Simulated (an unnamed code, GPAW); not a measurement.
# Optical spectrum of ZnH2S2 (model structure), level by level

Settings are changed, step by step, from a base run on ZnH2S2 (model structure). The cell was made here by substitution or stacking, whether or not such a phase is known. It was built so: All Mn replaced by Zn and O replaced by S in the P-3m1 structure of MnH2O2. The cell is first relaxed with the unnamed code.

Calculated with GPAW 26.7.0; DFT, revPBE, plane-wave PAW (GPAW data sets), scalar-relativistic, RPA, optical limit.

## Step 1: The starting structure

The structure is trigonal, space group P-3m1 (No. 164). Conventional cell: a = 3.786 Å, b = 3.786 Å, c = 5.219 Å, α = 90.00°, β = 90.00°, γ = 120.00°. Zn has 6 S at 2.48 Å nearest. Nearest to S lie 1 H at 1.15 Å and 3 Zn at 2.48 Å. Nearest to H lie 1 S at 1.15 Å. All Mn replaced by Zn and O replaced by S in the P-3m1 structure of MnH2O2. Farther neighbours and most contacts between anions are not listed.

Structure file:

```cif
data_structure
_symmetry_space_group_name_H-M 'P-3m1'
_symmetry_Int_Tables_number 164
_cell_length_a 3.7858
_cell_length_b 3.7858
_cell_length_c 5.2186
_cell_angle_alpha 90.000
_cell_angle_beta 90.000
_cell_angle_gamma 120.000
_cell_volume 64.77
loop_
_atom_site_label
_atom_site_type_symbol
_atom_site_symmetry_multiplicity
_atom_site_Wyckoff_symbol
_atom_site_fract_x
_atom_site_fract_y
_atom_site_fract_z
_atom_site_occupancy
Zn1 Zn 1 a 0.00000 0.00000 0.00000 1
S1 S 2 d 0.66667 0.33333 0.77400 1
H1 H 2 d 0.66667 0.33333 0.55400 1
```

## Step 2: Relaxation

The structure was built or cut out here, so it is relaxed before any spectrum is computed.

This step: DFT, revPBE, plane-wave PAW, default files, scalar-relativistic, relaxation (unnamed code).

input.yaml reads:

```yaml
crystal:
  lattice:
    - [3.7858108127, 2.9e-09, 0.0]
    - [-1.8929054088, 3.2786083362, 0.0]
    - [0.0, 0.0, 5.21859459]
  atoms:
    - { symbol: Zn, position: [0.0, 0.0, 0.0] }
    - { symbol: S, position: [0.6666666667, 0.3333333333, 0.774] }
    - { symbol: S, position: [0.3333333333, 0.6666666667, 0.226] }
    - { symbol: H, position: [0.6666666667, 0.3333333333, 0.554] }
    - { symbol: H, position: [0.3333333333, 0.6666666667, 0.446] }
kpoints:
  mp_grid: { grid: [7, 7, 5] }
scf:
  occupations: { method: fermi_dirac, width: 0.05 }
hamiltonian:
  xc: revpbe
output:
  forces: true
  stress: true
  write_density: true
  write_potential: true
  elf: true
  volumetric_format: npy
relax:
  f_tol: 0.02
  max_steps: 50
  cell: {}
```

Started as:

```sh
$ dft run input.yaml --threads 1 --pin off --max-ram 4096MiB --backend cpu --events-out ev --progress --plain --runs-dir out
```

Numbers of over 12 decimals in the logs are rounded to 6 here.

Log:

```text
Engine: dft, x86_64-unknown-linux-gnu
Pseudopotentials: kind: paw
Pseudopotential: Zn, paw, valence charge 12, recommended cutoff 420 eV (normal), Zn.paw
Pseudopotential: S, paw, valence charge 6, recommended cutoff 420 eV (normal), S.paw
Pseudopotential: H, paw, valence charge 1, recommended cutoff 420 eV (normal), H.paw
Functional definition: revPBE
  parameter kappa = 1.245
[...]
- [3.948685, 2.987745491823421e-9, 6.397751384028963e-17]
    - [-1.974342, 3.419661, -1.747898185063254e-16]
    - [8.819054220650092e-17, -2.272979174289891e-16, 7.745788]
  atoms:
    - { symbol: Zn, position: [0, 0, -3.988944025583271e-19] }
    - { symbol: S, position: [0.666667, 0.333333, 0.844526] }
    - { symbol: S, position: [0.333333, 0.666667, 0.155474] }
    - { symbol: H, position: [0.666667, 0.333333, 0.669592] }
    - { symbol: H, position: [0.333333, 0.666667, 0.330408] }
[key lines of the parts left out:]
SCF converged after 10 iterations
Free energy (F): -5165.240909 eV
Fermi energy:    2.658713 eV
P = ⅓ Tr σ = 0.0063 GPa (0.063 kbar)
```

Wall time 39 s (1 thread of AMD EPYC 9R45, shared host); peak memory 0.44 GiB.

Step by step:

```csv
step,energy less that of the first step (eV),largest force component (eV/Å),pressure (GPa),volume (Å³)
1,0.0000,8.6396,24.60,64.77
2,-1.4025,3.1977,9.89,71.37
3,-1.7627,1.0187,2.84,76.73
4,-1.8138,0.1966,1.17,82.64
5,-1.8413,0.0098,0.01,83.52
6,-1.8445,0.0558,-0.11,84.46
7,-1.8449,0.0251,-0.06,84.64
8,-1.8450,0.0038,-0.02,84.52
9*,-1.8806,0.0242,0.37,84.52
10,-1.8908,0.0258,0.23,86.60
11,-1.9012,0.0748,0.31,89.98
12,-1.9062,0.0637,0.19,93.32
13,-1.9064,0.0356,0.08,96.02
14,-1.9064,0.0305,-0.07,96.00
15,-1.9064,0.0009,0.01,96.04
16*,-1.9162,0.0058,0.05,96.04
17,-1.9172,0.0132,0.06,97.67
18,-1.9177,0.0359,0.11,100.19
19,-1.9169,0.0688,0.16,103.53
20,-1.9169,0.0028,0.02,103.96
21,-1.9166,0.0013,0.01,104.59
22*,-1.9213,0.0011,0.01,104.59
```

Relaxation steps marked * repeat the geometry before them on a plane-wave basis chosen anew for their cell, so energy and pressure can jump there. Relaxation step 14 was tried and not accepted.

Forces are held to the 12 operations that the run works with; a distortion that breaks them can't arise in this run.

```csv
cell as run,before,after,change
a (Å),3.786,3.949,+4.3 %
b (Å),3.786,3.949,+4.3 %
c (Å),5.219,7.746,+48.4 %
volume (Å³/atom),12.95,20.92,+61.5 %
```

The atoms that moved most (Å, as changes of fractional coordinates times the final cell):

```csv
atom,dx,dy,dz,length
H4,0.000,0.000,0.895,0.895
H5,0.000,0.000,-0.895,0.895
S2,0.000,0.000,0.546,0.546
S3,0.000,0.000,-0.546,0.546
```

Final coordinates:

```xyz
5
Lattice="3.9487 0.0000 0.0000 -1.9743 3.4197 0.0000 0.0000 0.0000 7.7458" Properties=species:S:1:pos:R:3 pbc="T T T"
Zn    0.0000    0.0000    0.0000
S     1.9743    1.1399    6.5415
S     0.0000    2.2798    1.2043
H     1.9743    1.1399    5.1865
H     0.0000    2.2798    2.5593
```

The relaxation ends with a largest force component of 0.0011 eV/Å and a pressure of 0.01 GPa.

## Step 3: Ground state

First the ground state: is it a metal or has it a gap?

This step: DFT, revPBE, plane-wave PAW (GPAW data sets), scalar-relativistic, ground state (GPAW 26.7.0).

gs.py reads:

```python
from ase import Atoms
from ase.dft.bandgap import bandgap
from gpaw import GPAW, PW, FermiDirac

atoms = Atoms(['Zn', 'S', 'S', 'H', 'H'],
              cell=[[3.948684569489, 0.000000002972, 0.000000000000],
                    [-1.974342287319, 3.419661147223, 0.000000000000],
                    [0.000000000000, 0.000000000000, 7.745787753500]],
              scaled_positions=[[1.000000000000, 1.000000000000, 1.000000000000],
                                [0.666666666667, 0.333333333333, 0.844525607400],
                                [0.333333333333, 0.666666666667, 0.155474392600],
                                [0.666666666667, 0.333333333333, 0.669591902000],
                                [0.333333333333, 0.666666666667, 0.330408098000]],
              pbc=[True, True, True])
atoms.calc = GPAW(mode=PW(450), xc='revPBE', kpts={'size': (7, 7, 3), 'gamma': True},
                  occupations=FermiDirac(0.05), maxiter=150, txt='gs.txt')
print('energy (eV)', atoms.get_potential_energy())
print('Fermi level (eV)', atoms.calc.get_fermi_level())
print('valence electrons', atoms.calc.get_number_of_electrons())
print('gap (eV)', bandgap(atoms.calc, output=None)[0])
print('direct gap (eV)', bandgap(atoms.calc, direct=True, output=None)[0])
atoms.calc.write('gs.gpw')
```

Started as:

```sh
$ OMP_NUM_THREADS=1 python gs.py
```

Log:

```text
__  _  _
 | _ |_)|_||  |
 |__||  | ||/\| - 26.7.0

Versions:
  Python: 3.12.14
  ASE:    3.29.0
  Numpy:  2.5.5
  Scipy:  1.18.1
  Libxc:  7.0.0

Input parameters:
  mode=PW(ecut=450.000000),
  kpts=MonkhorstPack(size=(7, 7, 3), gamma=True),
  maxiter=150,
  occupations=Occupations(name='fermi-dirac', width=0.05, fixmagmom=False),
  xc=XC(name='revPBE')

Diagonalizing LCAO Hamiltonian
Converting LCAO to pw mode

[...]
|         17 |         7.192 |     0.000 |
|         18 |         7.748 |     0.000 |

Gap: 2.249 eV
Transition (v -> c):
  (s=0, k=8, n=12, [0.29, 0.00, 0.00]) -> (s=0, k=0, n=13, [0.00, 0.00, 0.00])
Direct/indirect transitions are different
Direct gap: 2.594 eV
Transition at: (s=0, k=0, n=12, [0.00, 0.00, 0.00])

--- standard output ---
energy (eV) -16.415598
Fermi level (eV) 1.647435
valence electrons 26.0
gap (eV) 2.248504
direct gap (eV) 2.593832
[key lines of the parts left out:]
Converged in 11 steps
Free energy:     -16.415598
dipole moment: (3.663527, 6.345415, -14.372837)  # |e|*Ang
```

Numbers from this step:

| Item | Value |
| --- | --- |
| energy | -16.42 eV |
| Fermi energy | 1.647 eV |
| gap on the k-mesh | 2.249 eV |
| direct gap on the mesh | 2.594 eV |
| electrons | 26 |

There is a gap, 2.25 eV on this mesh (points off the mesh can give less), so no carriers' term is needed.

## Step 4: Bands for the response

At the fixed density, many empty bands are solved on the mesh of the response, since the spectrum sums over them.

This step: DFT, revPBE, plane-wave PAW (GPAW data sets), scalar-relativistic, bands at fixed density (GPAW 26.7.0).

nscf.py reads:

```python
from ase.dft.bandgap import bandgap
from gpaw import GPAW, FermiDirac

calc = GPAW('gs.gpw').fixed_density(kpts={'size': (12, 12, 6), 'gamma': True}, nbands=54, convergence={'bands': 48},
                                    occupations=FermiDirac(0.001), txt='nscf.txt')
print('gap (eV)', bandgap(calc, output=None)[0])
print('direct gap (eV)', bandgap(calc, direct=True, output=None)[0])
print('top band over the Fermi level (eV)', min(calc.get_eigenvalues(kpt=k)[47] for k in range(len(calc.get_ibz_k_points()))) - calc.get_fermi_level())
calc.write('full.gpw', mode='all')
```

Started as:

```sh
$ OMP_NUM_THREADS=1 python nscf.py
```

Log:

```text
Diagonalizing LCAO Hamiltonian
Converting LCAO to pw mode
convergence criteria:
- Maximum integral of absolute [eigenst]ate change: 4e-08 eV^2 / valence electron
maximum number of iterations: 150

SCF iterations
|iter     |      energy | eigst |  dens |
|iter:   1||             | +3.84 |       |
|iter:   2||             | +2.56 |       |
|iter:   3||             | +2.02 |       |
[...]
|iter:  14||             | -6.73 |       |
|iter:  15||             | -7.30 |       |
|iter:  16||             | -8.06c|       |
SCF steps: 16
  __  _  _
 | _ |_)|_||  |
 |__||  | ||/\| - 26.7.0

Versions:
  Python: 3.12.14
  ASE:    3.29.0
  Numpy:  2.5.5
  Scipy:  1.18.1
  Libxc:  7.0.0

Input parameters:
  mode=PW(ecut=450.000000),
  convergence={'bands': 48},
  gpts=array([20, 20, 40]),
  kpts=MonkhorstPack(size=(12, 12, 6), gamma=True),
  maxiter=150,
  nbands=54,
  occupations=Occupations(name='fermi-dirac', width=0.001, fixmagmom=False),
  parallel={},
  xc=XC(name='revPBE')

--- standard output ---
gap (eV) 2.248311
direct gap (eV) 2.593832
top band over the Fermi level (eV) 23.224107
```

This step gave:

```
gap on the k-mesh : 2.248 eV
```

## Step 5: Dielectric function, RPA

Local fields let the induced charge screen the field inside the cell, which as a rule lowers ε, most along directions where the density is uneven.

This step: DFT, revPBE, plane-wave PAW (GPAW data sets), scalar-relativistic, RPA, optical limit (GPAW 26.7.0).

df.py reads:

```python
from gpaw.response.df import DielectricFunction

df = DielectricFunction('full.gpw', frequencies={'type': 'nonlinear', 'domega0': 0.03, 'omega2': 8},
                        ecut=50,
                        eta=0.2,
                        nbands=48,
                        txt='df.txt')
for direction in ['x', 'z']:
    df.get_dielectric_function(xc='RPA', direction=direction, filename=f'df_{direction}.csv')
```

Started as:

```sh
$ OMP_NUM_THREADS=1 python df.py
```

Log:

```text
Using integrator: PointIntegrator
NonLinearFrequencyDescriptor(from 0.000 to 40.239 eV, 436 points)
Nonperiodic BCs:  [False False False]
Using integrator: PointIntegrator
NonLinearFrequencyDescriptor(from 0.000 to 40.239 eV, 436 points)
Nonperiodic BCs:  [False False False]

Calculating chi0 body with:
    Ground state adapter containing:
    Number of spins: 1
    Number of kpoints: 864
    Number of irreducible kpoints: 100
    Number of completely occupied states: 13
    Number of partially occupied states: 13

    Linear response parametrization:
    q_c: [0.0, 0.0, 0.0]
[...]
Calculating chi0 optical extensions with:
    Ground state adapter containing:
    Number of spins: 1
    Number of kpoints: 864
    Number of irreducible kpoints: 100
    Number of completely occupied states: 13
    Number of partially occupied states: 13

    Linear response parametrization:
    Number of frequency points: 436
    Planewave cutoff: 50.0
    Number of bands: 48
    Number of planewaves: 81
    Broadening (eta): 0.2
Integrating chi0 head and wings.

Symmetries of q_c:
    Direct symmetries (Uq -> q): 12
    Indirect symmetries (TUq -> q): 0
In total 12 allowed symmetries.

100 groups of equivalent kpoints. 88.425926% reduction.

Integral kind: spectral function wings
```

Numbers from this step:

| Property | Result |
| --- | --- |
| electronic dielectric constant ε∞, mean over x, y and z (by symmetry where fewer were run) | 3.291 |
| main peak of Im epsilon, first axis | 5.318 eV |
| centre of weight of the strongest loss peak in the window | 15.89 eV |

The Im ε has structure finer than the step of the table below, so its rows give means over 1 eV, whole bins alone (the curve runs from 0 to 23.2 eV). Peaks (eV: height): E ∥ x 5.3: 5.73, 7.0: 3.97; E ∥ z 8.6: 2.21, 12.9: 2.62.

Values under the direct gap are tails of Lorentzian lines. Im ε against photon energy; means over each step:

```csv
photon energy (eV),E ∥ x,E ∥ z
1,0.0436,0.00699
2,0.159,0.0164
3,1.03,0.0416
4,2.24,0.143
5,4.37,0.437
6,3.43,0.737
7,3.45,1.20
8,2.58,1.68
9,2.13,2.00
10,1.72,1.85
11,1.40,2.10
12,1.10,2.40
13,1.04,2.47
14,0.941,1.82
15,0.639,1.47
16,0.481,1.02
17,0.478,0.637
18,0.450,0.556
19,0.401,0.510
20,0.354,0.467
21,0.311,0.374
22,0.273,0.323
```

## Step 6: Bootstrap kernel with scissors of 1 eV

A long-range kernel whose strength is iterated with ε.

This step: DFT, revPBE, plane-wave PAW (GPAW data sets), scalar-relativistic, linear-response TDDFT with the bootstrap kernel, optical limit (GPAW 26.7.0).

df.py reads:

```python
from gpaw.response.df import DielectricFunction

df = DielectricFunction('full.gpw', frequencies={'type': 'nonlinear', 'domega0': 0.03, 'omega2': 8},
                        ecut=50,
                        eta=0.2,
                        nbands=48,
                        eshift=1,
                        txt='df.txt')
for direction in ['x']:
    df.get_dielectric_function(xc='Bootstrap', direction=direction, filename=f'df_{direction}.csv')
```

Started as:

```sh
$ OMP_NUM_THREADS=1 python df.py
```

Log:

```text
Using integrator: PointIntegrator
NonLinearFrequencyDescriptor(from 0.000 to 40.239 eV, 436 points)
Nonperiodic BCs:  [False False False]
Using integrator: PointIntegrator
NonLinearFrequencyDescriptor(from 0.000 to 40.239 eV, 436 points)
Nonperiodic BCs:  [False False False]

Calculating chi0 body with:
    Ground state adapter containing:
    Number of spins: 1
    Number of kpoints: 864
    Number of irreducible kpoints: 100
    Number of completely occupied states: 13
    Number of partially occupied states: 13

    Linear response parametrization:
    q_c: [0.0, 0.0, 0.0]
[...]
Calculating chi0 optical extensions with:
    Ground state adapter containing:
    Number of spins: 1
    Number of kpoints: 864
    Number of irreducible kpoints: 100
    Number of completely occupied states: 13
    Number of partially occupied states: 13

    Linear response parametrization:
    Number of frequency points: 436
    Planewave cutoff: 50.0
    Number of bands: 48
    Number of planewaves: 81
    Broadening (eta): 0.2
Integrating chi0 head and wings.

Symmetries of q_c:
    Direct symmetries (Uq -> q): 12
    Indirect symmetries (TUq -> q): 0
In total 12 allowed symmetries.

100 groups of equivalent kpoints. 88.425926% reduction.

Integral kind: spectral function wings
```

This step gave:

| Item | Value |
| --- | --- |
| electronic dielectric constant ε∞ along x | 4.056 |
| main peak of Im epsilon, first axis | 6.132 eV |
| centre of weight of the strongest loss peak in the window | 16.52 eV |

The runs together. The Im ε by photon energy; read off at these points:

```csv
photon energy (eV),base run,bootstrap kernel with scissors of 1 eV
0.00,0,0
0.50,0.0192,0.0175
1.00,0.0419,0.0370
1.50,0.0746,0.0617
2.00,0.136,0.0968
2.50,0.358,0.155
3.00,0.974,0.282
3.50,1.62,0.801
4.00,2.11,2.26
4.50,3.06,3.60
5.00,4.28,4.86
5.32,5.73,5.77
5.50,4.75,5.98
6.00,3.11,6.80
6.12,2.89,6.97
6.50,3.28,4.25
7.00,3.95,3.01
7.50,2.67,3.61
8.00,2.67,3.51
8.50,2.35,2.33
9.00,2.24,2.36
9.50,1.80,2.02
10.00,1.75,1.94
10.50,1.55,1.55
11.00,1.42,1.52
11.50,1.19,1.34
12.00,1.07,1.20
12.50,1.08,1.04
13.00,1.01,0.952
13.50,1.07,0.973
14.00,0.945,0.909
14.50,0.765,0.964
15.00,0.631,0.826
15.50,0.547,0.666
16.00,0.483,0.557
16.50,0.436,0.490
17.00,0.495,0.440
17.50,0.474,0.410
18.00,0.449,0.467
18.50,0.434,0.443
19.00,0.397,0.422
19.50,0.381,0.406
20.00,0.347,0.373
20.50,0.340,0.359
21.00,0.309,0.329
21.50,0.280,0.323
22.00,0.274,0.288
22.50,0.260,0.265
23.00,0.244,0.261
```

ε∞ along x goes from 3.75 to 4.06, the main peak goes from 5.32 to 6.13 eV and the centre of weight of the strongest loss peak goes from 15.9 to 16.5 eV. Kernel and scissors change together here, so their effects are mixed.

## Step 7: Local-field cutoff, 130 eV

Local fields come from the short-wavelength part of the response; the cutoff sets how many plane waves describe it.

This step: DFT, revPBE, plane-wave PAW (GPAW data sets), scalar-relativistic, RPA, optical limit (GPAW 26.7.0).

df.py reads:

```python
from gpaw.response.df import DielectricFunction

df = DielectricFunction('full.gpw', frequencies={'type': 'nonlinear', 'domega0': 0.03, 'omega2': 8},
                        ecut=130,
                        eta=0.2,
                        nbands=48,
                        txt='df.txt')
for direction in ['z']:
    df.get_dielectric_function(xc='RPA', direction=direction, filename=f'df_{direction}.csv')
```

Started as:

```sh
$ OMP_NUM_THREADS=1 python df.py
```

Log:

```text
Using integrator: PointIntegrator
NonLinearFrequencyDescriptor(from 0.000 to 40.239 eV, 436 points)
Nonperiodic BCs:  [False False False]
Using integrator: PointIntegrator
NonLinearFrequencyDescriptor(from 0.000 to 40.239 eV, 436 points)
Nonperiodic BCs:  [False False False]

Calculating chi0 body with:
    Ground state adapter containing:
    Number of spins: 1
    Number of kpoints: 864
    Number of irreducible kpoints: 100
    Number of completely occupied states: 13
    Number of partially occupied states: 13

    Linear response parametrization:
    q_c: [0.0, 0.0, 0.0]
[...]
Calculating chi0 optical extensions with:
    Ground state adapter containing:
    Number of spins: 1
    Number of kpoints: 864
    Number of irreducible kpoints: 100
    Number of completely occupied states: 13
    Number of partially occupied states: 13

    Linear response parametrization:
    Number of frequency points: 436
    Planewave cutoff: 130.0
    Number of bands: 48
    Number of planewaves: 351
    Broadening (eta): 0.2
Integrating chi0 head and wings.

Symmetries of q_c:
    Direct symmetries (Uq -> q): 12
    Indirect symmetries (TUq -> q): 0
In total 12 allowed symmetries.

100 groups of equivalent kpoints. 88.425926% reduction.

Integral kind: spectral function wings
```

Read-outs, printed or worked out from the files:

```
main peak of Im epsilon, E along z        : 12.92 eV
electronic dielectric constant ε∞ along z : 2.334
```

The runs together. Table of Im ε by photon energy; read off at these points:

```csv
photon energy (eV),base run,"local-field cutoff, 130 eV"
0.00,0,0
0.50,0.00334,0.00322
1.00,0.00691,0.00665
1.50,0.0110,0.0106
2.00,0.0160,0.0154
2.50,0.0232,0.0224
3.00,0.0387,0.0375
3.50,0.0721,0.0702
4.00,0.123,0.120
4.50,0.259,0.252
5.00,0.452,0.441
5.50,0.584,0.567
6.00,0.698,0.672
6.50,1.02,0.966
7.00,1.21,1.12
7.50,1.39,1.28
8.00,1.61,1.50
8.50,2.17,2.06
8.64,2.21,2.12
9.00,1.94,1.91
9.50,1.77,1.74
10.00,1.82,1.74
10.50,2.06,1.95
11.00,2.12,1.98
11.50,2.14,2.00
12.00,2.41,2.27
12.50,2.61,2.57
12.92,2.62,2.62
13.00,2.58,2.60
13.50,2.13,2.17
14.00,1.82,1.87
14.50,1.53,1.59
15.00,1.53,1.59
15.50,1.31,1.37
16.00,1.03,1.09
16.50,0.753,0.802
17.00,0.630,0.667
17.50,0.556,0.582
18.00,0.555,0.575
18.50,0.538,0.561
19.00,0.503,0.523
19.50,0.493,0.513
20.00,0.482,0.507
20.50,0.406,0.427
21.00,0.374,0.390
21.50,0.355,0.369
22.00,0.328,0.342
22.50,0.273,0.279
23.00,0.258,0.257
```

ε∞ along z goes from 2.37 to 2.33 and the main peak along z stays at 12.9 eV.

[end of part 1 of 2]

[Machine, clock and banner lines and Python warnings are left out of the logs.]

[Logs are printed without paths, hosts, clocks, repeated set-up lines and the standing remarks that a program may print on its own settings, such as how far it seeks lower states.]

[Hosts, paths, dates, database ids (printed as entryN), source tags and the programs' standing remarks are cut or masked in the printed files.]
